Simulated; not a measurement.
**Angle-resolved view of the (100) face of rock-salt TaN (8-atom slab)**

Wanted: the bands by layer, the work function or ionisation potential, and valence spectra of the (100) face of rock-salt TaN (8-atom slab). Spin–orbit coupling is left out of the bands unless a step names it.

Calculated with an electronic-structure code; DFT, PBEsol, plane-wave PAW, scalar-relativistic; PAW set soft_1.

## (1) Starting point

The cell holds 8 atoms: 4 N and 4 Ta. Its edges and angles: a = 3.082 Å, b = 4.358 Å, c = 19.537 Å, α = 90.0°, β = 90.0°, γ = 135.0°. It derives from TaN. How the cell was made: stoichiometric; both faces alike; atoms in the cell: 8. Regions: L1, 2 atoms (1 N and 1 Ta); L2, 2 atoms (1 N and 1 Ta); L3, 2 atoms (1 N and 1 Ta); rest, 2 atoms (1 N and 1 Ta). Vacuum lies along c.

Structure file:

```cif
data_structure
_symmetry_space_group_name_H-M 'P 1'
_symmetry_Int_Tables_number 1
_cell_length_a 3.0816
_cell_length_b 4.3580
_cell_length_c 19.5370
_cell_angle_alpha 90.000
_cell_angle_beta 90.000
_cell_angle_gamma 135.000
_cell_volume 185.52
loop_
_atom_site_label
_atom_site_type_symbol
_atom_site_fract_x
_atom_site_fract_y
_atom_site_fract_z
_atom_site_occupancy
N1 N 0.00000 0.00000 0.66730 1
Ta2 Ta 0.00000 0.50000 0.66730 1
N3 N 0.00000 0.50000 0.55577 1
Ta4 Ta 0.00000 0.00000 0.55577 1
N5 N 0.00000 0.00000 0.44423 1
Ta6 Ta 0.00000 0.50000 0.44423 1
N7 N 0.00000 0.50000 0.33270 1
Ta8 Ta 0.00000 0.00000 0.33270 1
```

## (2) Relaxation

Levels and vacuum steps follow bond lengths, so the atoms are relaxed first. 4 atoms are held to stand for the bulk.

input.yaml

```yaml
crystal:
  lattice:
    - [3.0815713524, 0.0, 0.0]
    - [-3.0815713524, 3.0815713524, 0.0]
    - [0.0, 0.0, 19.537]
  atoms:
    - { symbol: "N", position: [1.0, 1.0, 0.667297947] }
    - { symbol: Ta, position: [1.0, 0.5, 0.667297947], spin: -0.6 }
    - { symbol: "N", position: [1.0, 0.5, 0.555765982] }
    - { symbol: Ta, position: [1.0, 1.0, 0.555765982], spin: -0.6 }
    - { symbol: "N", position: [1.0, 1.0, 0.444234018] }
    - { symbol: Ta, position: [1.0, 0.5, 0.444234018], spin: -0.6 }
    - { symbol: "N", position: [1.0, 0.5, 0.332702053] }
    - { symbol: Ta, position: [1.0, 1.0, 0.332702053], spin: -0.6 }
magnetization:
  spin_polarized: true
kpoints:
  mp_grid: { grid: [10, 10, 1] }
scf:
  occupations: { method: fermi_dirac, width: 0.02 }
  n_extra_bands: 8
hamiltonian:
  xc: pbesol
  pseudopotentials: { kind: paw, paw: { folder: soft_1 }, xc_functional: pbe }
output:
  forces: true
  write_potential: true
  volumetric_format: []
relax:
  f_tol: 0.03
  max_steps: 45
  constraints: [{ sites: [2, 3, 4, 5] }]
```

On the command line:

```console
dft run input.yaml --threads 4 --pin off --max-ram 11264MiB --backend cpu --events-out ev --progress --plain --runs-dir out
```

Numbers of over 12 decimals in the logs are rounded to 6 here.

Log:

```text
Warning: the band count 44 (scf.n_extra_bands) hosts the net moment |M| = 2.4000 μB (N_el = 72) but caps the reachable moment at 2·n_bands − N_el = 16.0000 μB, below the 46 bands that the automatic rule leaves for it — a moment growing past the seed, or the majority channel's smearing tail, pins there with fewer empty majority states than that count leaves; raise or omit scf.n_extra_bands unless the cap is intended
scf.n_extra_bands = 8 over 36 filled bands (N_el = 72.0): the run solves 44 bands
Engine: dft, aarch64-unknown-linux-gnu
Pseudopotentials: kind: paw
Pseudopotential: N, paw, valence charge 5, recommended cutoff 420 eV (normal), soft_1/N.paw
Pseudopotential: Ta, paw, valence charge 13, recommended cutoff 420 eV (normal), soft_1/Ta.paw
Functional definition: PBEsol
  exchange = pbesol_x
  correlation = pbesol_c
Crystal: 8 atoms, lattice volume = 185.525 Å³
Basis set: ecut = 420 eV, 3649 PW (Γ), exchange–correlation on 48×60×270 points (8 copies of the dense FFT grid, shifted against one another)
Bands: 44, of which v1, the nominal top of the filled ones, is band 36 counted from 1 (35 counted from 0)
Symmetry: 16 space group operations
Space group: P4/nmm (ITA 129), of the structure as read, at distance tolerance 5.7e-5 Å
Magnetic group: BNS 129.411 (UNI 1071), of the structure as read, at distance tolerance 5.7e-5 Å
k-points: 21 of 100
Non-local potential: N, projectors of the file, l = 0: 2, l = 1: 2, l = 2: 1
Non-local potential: Ta, projectors of the file, l = 0: 3, l = 1: 2, l = 2: 2, l = 3: 1
PAW form: soft (Blöchl's): semilocal exchange-correlation on the pseudo side does not see the compensation charge
PAW frozen core: N, regenerated for the run's functional, and the local potential with it (the file was generated under x = pbe(κ = 0.804, μ = 0.219515), c = pbe(β = 0.066725))
PAW frozen core: Ta, regenerated for the run's functional, and the local potential with it (the file was generated under x = pbe(κ = 0.804, μ = 0.219515), c = pbe(β = 0.066725))
PAW one-centre angular grid: N, 110 points (default); XC on 64 Gauss nodes
PAW one-centre angular grid: Ta, 590 points (default); XC on 64 Gauss nodes
Initial density: superposition of atomic densities (neutral atoms: chi_scale 0, normalization atom)
Starting moments: Σ|m| = 2.4 μB on 4 of 8 sites
Initial wavefunctions: pseudopotential atomic-orbital guess
Functional: x = pbesol(κ = 0.804, μ = 0.123457), c = pbesol(β = 0.046)
SCF iter   1: F=—  HF=-40757.614044 eV  |F-HF|=—  |Δ(HF+E_count)|=         —  Δρ=5.39e-2 (↑5.11e-2 ↓5.39e-2)  dr2=3.52e1  dr2_m=9.89e-2  M=-0.888 μB ∫|m|=0.936 μB  β_m=0.30  ethr=3.10e-3  ⟨swp⟩=10.4  Hψ=9288  notcnv=0
Mixer restart at iter 1: flushing history
preconditioner: auto → LDOS  [metal: Δε(μ)=0.014 eV  Ē_g=10.757 eV  σ=0.020 eV  W_gap=0.17  n_scr=42 (ndim 8)  ℏωp=17.2 eV  f_vac=0.459  D(μ)=4.45/eV (n_scr^D=24)]
spin=Collinear: LDOS preconditioning applied to the charge; magnetization (m = ρ↑ − ρ↓) channel mixes plain (no charge-response kernel on spin).
SCF iter   2: F=—  HF=-40752.818666 eV  |F-HF|=—  |Δ(HF+E_count)|=    4.80e0  Δρ=3.34e-2 (↑3.15e-2 ↓3.34e-2)  dr2=1.40e1  dr2_m=6.02e-2  M=-0.768 μB ∫|m|=0.844 μB  β_m=0.55  ethr=3.10e-3  ⟨swp⟩=3.4  Hψ=3450  notcnv=0  defer=84
SCF iter   3: F=—  HF=-40749.789462 eV  |F-HF|=—  |Δ(HF+E_count)|=    3.03e0  Δρ=6.43e-3 (↑5.60e-3 ↓6.43e-3)  dr2=2.60e-1  dr2_m=1.09e-2  M=-0.341 μB ∫|m|=0.453 μB  β_m=0.66  ethr=3.10e-3  ⟨swp⟩=4.9  Hψ=4712  notcnv=0  defer=85
SCF iter   4: F=—  HF=-40749.840544 eV  |F-HF|=—  |Δ(HF+E_count)|=         —  Δρ=2.52e-3 (↑2.31e-3 ↓2.52e-3)  dr2=9.92e-3  dr2_m=4.92e-3  M=-0.156 μB ∫|m|=0.229 μB  β_m=0.66  ethr=3.61e-4  ⟨swp⟩=3.3  Hψ=2870  notcnv=0  defer=100
SCF iter   5: F=—  HF=-40749.843105 eV  |F-HF|=—  |Δ(HF+E_count)|=   2.56e-3  Δρ=9.09e-4 (↑6.64e-4 ↓9.09e-4)  dr2=3.44e-3  dr2_m=8.23e-4  M=-0.129 μB ∫|m|=0.171 μB  β_m=0.78  ethr=1.38e-5  ⟨swp⟩=3.7  Hψ=4149  notcnv=0  defer=100
SCF iter   6: F=—  HF=-40749.843285 eV  |F-HF|=—  |Δ(HF+E_count)|=   1.80e-4  Δρ=3.38e-4 (↑2.14e-4 ↓3.38e-4)  dr2=1.68e-4  dr2_m=1.06e-4  M=-0.104 μB ∫|m|=0.126 μB  β_m=0.82  ethr=4.77e-6  ⟨swp⟩=2.6  Hψ=2978  notcnv=0  defer=100
SCF iter   7: F=—  HF=-40749.843439 eV  |F-HF|=—  |Δ(HF+E_count)|=   1.54e-4  Δρ=1.90e-4 (↑1.90e-4 ↓1.19e-4)  dr2=9.07e-5  dr2_m=2.92e-5  M=-0.090 μB ∫|m|=0.104 μB  β_m=0.78  ethr=2.34e-7  ⟨swp⟩=3.0  Hψ=3743  notcnv=0  defer=100
SCF iter   8: F=—  HF=-40749.843509 eV  |F-HF|=—  |Δ(HF+E_count)|=   6.95e-5  Δρ=9.05e-5 (↑9.05e-5 ↓8.00e-5)  dr2=3.97e-6  dr2_m=1.15e-5  M=-0.079 μB ∫|m|=0.088 μB  β_m=0.89  ethr=1.26e-7  ⟨swp⟩=3.0  Hψ=3434  notcnv=0  defer=100
SCF iter   9: F=—  HF=-40749.843583 eV  |F-HF|=—  |Δ(HF+E_count)|=   7.46e-5  Δρ=5.92e-5 (↑5.77e-5 ↓5.92e-5)  dr2=4.62e-6  dr2_m=5.21e-6  M=-0.063 μB ∫|m|=0.069 μB  β_m=0.95  ethr=5.52e-9  ⟨swp⟩=4.2  Hψ=4347  notcnv=0  defer=100
SCF iter  10: F=—  HF=-40749.843630 eV  |F-HF|=—  |Δ(HF+E_count)|=   4.67e-5  Δρ=4.13e-5 (↑4.07e-5 ↓4.13e-5)  dr2=2.00e-6  dr2_m=2.53e-6  M=-0.047 μB ∫|m|=0.052 μB  β_m=0.97  ethr=5.52e-9  ⟨swp⟩=4.0  Hψ=4024  notcnv=0  defer=100
SCF iter  11: F=—  HF=-40749.843675 eV  |F-HF|=—  |Δ(HF+E_count)|=   4.49e-5  Δρ=1.86e-5 (↑1.86e-5 ↓1.86e-5)  dr2=3.31e-6  dr2_m=3.75e-7  M=-0.019 μB ∫|m|=0.021 μB  β_m=0.92  ethr=2.77e-9  ⟨swp⟩=4.8  Hψ=4841  notcnv=0  defer=100
SCF iter  12: F=—  HF=-40749.843680 eV  |F-HF|=—  |Δ(HF+E_count)|=   5.40e-6  Δρ=1.07e-5 (↑1.07e-5 ↓1.00e-5)  dr2=1.85e-6  dr2_m=1.11e-7  M=-0.010 μB ∫|m|=0.011 μB  β_m=0.96  ethr=2.77e-9  ⟨swp⟩=3.8  Hψ=3848  notcnv=0  defer=100
SCF iter  13: F=-40749.843681 eV  HF=-40749.843682 eV  |F-HF|=1.23e-6  |Δ(HF+E_count)|=   1.77e-6  Δρ=5.44e-6 (↑4.78e-6 ↓5.44e-6)  dr2=1.42e-6  dr2_m=1.47e-8  M=-0.003 μB ∫|m|=0.003 μB  ethr=2.56e-9  ⟨swp⟩=10.6  Hψ=17141  notcnv=0
WARN: the starting moments were not kept: the SCF closed with an absolute magnetisation of 3.4e-3 μB, where they sum to 2.4 μB in size (4 sites). That is at most 0.1 of that sum. Measured as dr2_m measures the in/out step, that magnetisation stands 7.0e-7 eV from none, at or under the dr2_threshold of 2.3e-5 eV: it is no larger than a step whose dr2_m would equal this threshold. The system may hold no moment; this SC [...]
SCF 1 converged in 13 iterations: F = -40749.843681 eV  dr2 = 1.42e-6
  greatest PAW one-centre occupation: 0.999 electrons in one spin orbital (limit 2), on the Ta atom at site 7 (counted from 0), in its partial waves of l = 0
[...]
relax step   2: F+E_penalty+E_count = -40750.38953321 eV  Δ(F+E_penalty+E_count) = -5.459e-1 eV  max|allowed force component| = 7.085e-1 eV/Å  Δτ_max = 0.1342 Å  (7 SCF iters, dr2 threshold 1.00e-4 eV, accepted)
SCF iter   1: F=—  HF=-40750.473428 eV  |F-HF|=—  |Δ(HF+E_count)|=         —  Δρ=2.84e-3 (↑2.84e-3 ↓2.83e-3)  dr2=9.30e-2  dr2_m=8.30e-6  M=0.000 μB ∫|m|=0.001 μB  β_m=0.30  ethr=1.94e-3  ⟨swp⟩=4.3  Hψ=3938  notcnv=0  defer=106
preconditioner: auto → LDOS  [metal: Δε(μ)=0.062 eV  Ē_g=9.288 eV  σ=0.020 eV  W_gap=0.48  n_scr=42 (ndim 8)  ℏωp=17.2 eV  f_vac=0.482  D(μ)=6.97/eV (n_scr^D=60)]
spin=Collinear: LDOS preconditioning applied to the charge; magnetization (m = ρ↑ − ρ↓) channel mixes plain (no charge-response kernel on spin).
SCF iter   2: F=—  HF=-40750.456256 eV  |F-HF|=—  |Δ(HF+E_count)|=   1.72e-2  Δρ=1.64e-3 (↑1.63e-3 ↓1.64e-3)  dr2=2.89e-2  dr2_m=4.37e-6  M=0.000 μB ∫|m|=0.001 μB  β_m=0.47  ethr=1.29e-4  ⟨swp⟩=3.1  Hψ=3039  notcnv=0  defer=100
SCF iter   3: F=—  HF=-40750.450150 eV  |F-HF|=—  |Δ(HF+E_count)|=   6.11e-3  Δρ=4.52e-4 (↑4.50e-4 ↓4.52e-4)  dr2=1.13e-3  dr2_m=4.54e-7  M=0.000 μB ∫|m|=0.000 μB  β_m=0.62  ethr=4.01e-5  ⟨swp⟩=3.2  Hψ=2986  notcnv=0  defer=100
SCF iter   4: F=—  HF=-40750.450340 eV  |F-HF|=—  |Δ(HF+E_count)|=   1.90e-4  Δρ=8.88e-5 (↑8.81e-5 ↓8.88e-5)  dr2=6.16e-5  dr2_m=7.89e-9  M=0.000 μB ∫|m|=0.000 μB  β_m=0.64  ethr=1.58e-6  ⟨swp⟩=2.2  Hψ=2774  notcnv=0  defer=100
SCF iter   5: F=-40750.450386 eV  HF=-40750.450392 eV  |F-HF|=5.90e-6  |Δ(HF+E_count)|=   5.22e-5  Δρ=4.00e-5 (↑4.00e-5 ↓3.98e-5)  dr2=1.49e-5  dr2_m=4.80e-10  M=0.000 μB ∫|m|=0.000 μB  ethr=4.36e-8  ⟨swp⟩=12.6  Hψ=19044  notcnv=0
the starting moments were not kept: the SCF closed with an absolute magnetisation of 3.8e-5 μB, where they sum to 2.4 μB in size (4 sites). That is at most 0.1 of that sum. Measured as dr2_m measures the in/out step, that magnetisation stands 6.7e-11 eV from none, at or under the dr2_threshold of 3.1e-5 eV: it is no larger than a step whose dr2_m would equal this threshold.
SCF 3 converged in 5 iterations: F = -40750.450386 eV  dr2 = 1.49e-5
relax step   3: F+E_penalty+E_count = -40750.45038588 eV  Δ(F+E_penalty+E_count) = -6.085e-2 eV  max|allowed force component| = 1.461e-1 eV/Å  Δτ_max = 0.0959 Å  (5 SCF iters, dr2 threshold 3.14e-5 eV, accepted)
[...]
relax step   4: F+E_penalty+E_count = -40750.45154425 eV  Δ(F+E_penalty+E_count) = -1.158e-3 eV  max|allowed force component| = 3.651e-3 eV/Å  Δτ_max = 0.0081 Å  (7 SCF iters, dr2 threshold 1.33e-6 eV, accepted)
iter 1 solved again at ethr=1.29e-11 eV; its pass at ethr=3.10e-3 eV (dr2=9.28e-9 eV) is discarded
SCF iter   1: F=—  HF=-40750.451544 eV  |F-HF|=—  |Δ(HF+E_count)|=         —  Δρ=8.48e-7 (↑6.61e-7 ↓8.48e-7)  dr2=9.43e-9  dr2_m=8.45e-11  M=-0.000 μB ∫|m|=0.000 μB  β_m=0.65  ethr=1.29e-11  ⟨swp⟩=1.1  Hψ=4710  notcnv=0  defer=100
preconditioner: auto → LDOS  [metal: Δε(μ)=0.007 eV  Ē_g=9.332 eV  σ=0.020 eV  W_gap=0.09  n_scr=12 (ndim 8)  ℏωp=17.2 eV  f_vac=0.482  D(μ)=6.79/eV (n_scr^D=52)]
spin=Collinear: LDOS preconditioning applied to the charge; magnetization (m = ρ↑ − ρ↓) channel mixes plain (no charge-response kernel on spin).
SCF iter   2: F=-40750.451544 eV  HF=-40750.451544 eV  |F-HF|=2.07e-9  |Δ(HF+E_count)|=   1.08e-8  Δρ=2.98e-7 (↑2.93e-7 ↓2.98e-7)  dr2=1.92e-9  dr2_m=2.96e-11  M=-0.000 μB ∫|m|=0.000 μB  ethr=1.29e-11  ⟨swp⟩=8.0  Hψ=13279  notcnv=0
the starting moments were not kept: the SCF closed with an absolute magnetisation of 2.7e-5 μB, where they sum to 2.4 μB in size (4 sites). That is at most 0.1 of that sum. Measured as dr2_m measures the in/out step, that magnetisation stands 3.1e-11 eV from none, at or under the dr2_threshold of 1.0e-7 eV: it is no larger than a step whose dr2_m would equal this threshold.
SCF 5 converged in 2 iterations: F = -40750.451544 eV  dr2 = 1.92e-9
relax step   5: F+E_penalty+E_count = -40750.45154425 eV  Δ(F+E_penalty+E_count) = -6.636e-9 eV  max|allowed force component| = 3.634e-3 eV/Å  Δτ_max = 0.0000 Å  (2 SCF iters, accepted)
NSCF: frozen V_eff on 21 k-points
the band table was solved once a step of the walk had ended and its energy, with any forces and stress, was formed, with the checks that follow a solve (10917 applications of the Hamiltonian). They found nothing against the state; the energy, forces and stress were not computed again (output.eigenvalues in the input reference)
WARN: The output density's exchange-correlation potential varies sharply where the density is thin. Do not read a vacuum level from v_tot or v_xc, or from such a field of the output density. On a cell that repeats whose density bears no net charge and no dipole along the vacuum's axis use v_es (v_loc + v_h of the components); under efield.dipole_correction with no amplitude use v_es + v_field, which holds any externa [...]
SCF converged after 2 iterations
Magnetization: -0.0000 μB (36.0000 up, 36.0000 down)
Absolute magnetization: 0.0000 μB (∫|ρ↑−ρ↓|, with the PAW one-centre terms)
Spin contamination: 0.0000 ħ² per cell (⟨S²⟩ above its minimum at these occupations)
Per-site moments (μB) at R_I (Å): [(1.0985444206154507e-6, 0.906902), (-2.072056539851572e-6, 0.848341), (8.194479342349843e-8, 0.848341), (-2.0895055058472833e-6, 0.898837), (8.194479343570853e-8, 0.848341), (-2.0895055058805573e-6, 0.898837), (1.0985444205687737e-6, 0.906902), (-2.0720565398345854e-6, 0.848341)]
Free energy (F): -40750.451544 eV
Harris-Foulkes:  -40750.451544 eV  (|F-HF|=2.07e-9)
Internal energy: -40750.443454 eV  (E = F + TS)
E sigma→0 (E₀):  -40750.447499 eV
Entropy (-TS):   -0.008090 eV (-1.011 meV/atom)
Fermi energy:    7.908911 eV
--- Per-component energies (eV) ---
  E_band       = -1145.262461
  E_kinetic    = 2091.955736
  E_local      = -53807.715151  (includes V_loc(G=0)·N_el)
  E_nonlocal   = 105.778331
  E_hartree    = 26100.825993
  E_xc         = -1512.896708
  E_vxc        = -1236.643019  (∫ρ·V_xc dr)
  E_paw        = -33217.945237  (= ΣΔE_a)
  E_vpaw       = -500.283403  (= ΣTr[D̂ρ^β])
  E_aug_tail   = 0.003617  (compensation charges beyond the density's cutoff)
  E_ewald      = 19488.582718
  E_core_change = 0.967246  (= ΣΔE_core)
  E_smearing   = -0.008090  (= −TS)
  E_closure    = -0.000000  (closes the sum)
  Σ components = -40750.451544   (vs F -40750.451544, Δ=0.00e0)
--- Forces (eV/Å), atoms counted from 1 ---
  atom   1  N     -0.00000000     0.00000000     0.00008945
  atom   2  Ta    -0.00000000     0.00000000    -0.00363420
  atom   3  N     -0.00000000     0.00000000    -0.24760769
  atom   4  Ta     0.00000000     0.00000000     1.18271114
  atom   5  N      0.00000000     0.00000000     0.24760769
  atom   6  Ta    -0.00000000     0.00000000    -1.18271114
  atom   7  N      0.00000000     0.00000000    -0.00008945
  atom   8  Ta    -0.00000000    -0.00000000     0.00363420
  max |Σ_I F_I| component: 1.65e-17 eV/Å
--- Band table (eV; the first three rows and the last of 42) ---
  k-point 0 ↑: bands = [... 32 lower, 4.5894, 4.5894, 4.8507, 5.7352, 6.2983, 6.2983, 7.6478, 8.1929, ... 4 higher]
  k-point 1 ↑: bands = [... 32 lower, 4.1507, 4.7098, 5.6191, 6.2839, 6.3258, 6.4107, 7.6333, 8.2110, ... 4 higher]
  k-point 2 ↑: bands = [... 32 lower, 5.0700, 5.6968, 6.2456, 6.7439, 6.9168, 7.3337, 7.6894, 8.4455, ... 4 higher]
  k-point 20 ↓: bands = [... 32 lower, 3.9350, 3.9350, 6.2513, 6.2513, 9.6086, 9.6086, 10.0772, 10.0772, ... 4 higher]
--- Relaxed structure (5 steps of the walk, 5 accepted, 0 SCFs on fresh bases) ---
  F+E_penalty+E_count = -40750.45154425 eV   max|allowed force component| = 3.634e-3 eV/Å
  atoms:
    - { symbol: N, position: [1.0, 1.0, 0.676006] }
    - { symbol: Ta, position: [1.0, 0.5, 0.661032] }
    - { symbol: N, position: [1.0, 0.5, 0.555766] }
    - { symbol: Ta, position: [1.0, 1.0, 0.555766] }
    - { symbol: N, position: [1.0, 1.0, 0.444234] }
    - { symbol: Ta, position: [1.0, 0.5, 0.444234] }
    - { symbol: N, position: [1.0, 0.5, 0.323994] }
    - { symbol: Ta, position: [1.0, 1.0, 0.338968] }
```

Run time: 28 s. Hardware: 4 threads of Arm Neoverse V2, shared host; peak memory 0.69 GiB.

Step by step:

```
step  energy less that of the first step (eV)  largest force component (eV/Å)
   1                                   0.0000                          2.2031
   2                                  -0.5459                          0.7085
   3                                  -0.6067                          0.1461
   4                                  -0.6079                          0.0037
   5                                  -0.6079                          0.0036
```

Forces are held to the 16 operations that the run works with; a distortion that breaks them can't arise in this run.

The atoms that moved most (Å):

```csv
atom,dx,dy,dz,length
N1,0.000,0.000,0.170,0.170
N7,0.000,0.000,-0.170,0.170
Ta8,0.000,0.000,0.122,0.122
Ta2,0.000,0.000,-0.122,0.122
```

The relaxed structure:

```cif
data_structure
_symmetry_space_group_name_H-M 'P 1'
_symmetry_Int_Tables_number 1
_cell_length_a 3.0816
_cell_length_b 4.3580
_cell_length_c 19.5370
_cell_angle_alpha 90.000
_cell_angle_beta 90.000
_cell_angle_gamma 135.000
_cell_volume 185.52
loop_
_atom_site_label
_atom_site_type_symbol
_atom_site_fract_x
_atom_site_fract_y
_atom_site_fract_z
_atom_site_occupancy
N1 N 0.00000 0.00000 0.67601 1
Ta2 Ta 0.00000 0.50000 0.66103 1
N3 N 0.00000 0.50000 0.55577 1
Ta4 Ta 0.00000 0.00000 0.55577 1
N5 N 0.00000 0.00000 0.44423 1
Ta6 Ta 0.00000 0.50000 0.44423 1
N7 N 0.00000 0.50000 0.32399 1
Ta8 Ta 0.00000 0.00000 0.33897 1
```

This step gave:

| Property | Result |
| --- | --- |
| free energy | -40750.4515 eV |
| energy at zero smearing | -40750.4475 eV |
| smearing term TS | 0.008090 eV |
| Fermi energy | 7.909 eV |
| symmetry operations | 16 |
| work function, upper face | 3.403 eV |
| work function, lower face | 3.403 eV |

The relaxation ends 76 meV an atom lower, with a largest force component of 0.0036 eV/Å on the free atoms. The starting moments have collapsed: the run ends non-magnetic.

[end of part 1 of 3]

[Logs are printed without paths, hosts, clocks, repeated set-up lines and the standing remarks that a program may print on its own settings, such as how far it seeks lower states.]

[Hosts, paths, dates, database ids (printed as entryN), source tags and the programs' standing remarks are cut or masked in the printed files.]

[Maps of the electrostatic potential energy from the program leave out the sawtooth potential of an applied field or a dipole correction, so their vacuum need not be flat; work functions include it.]
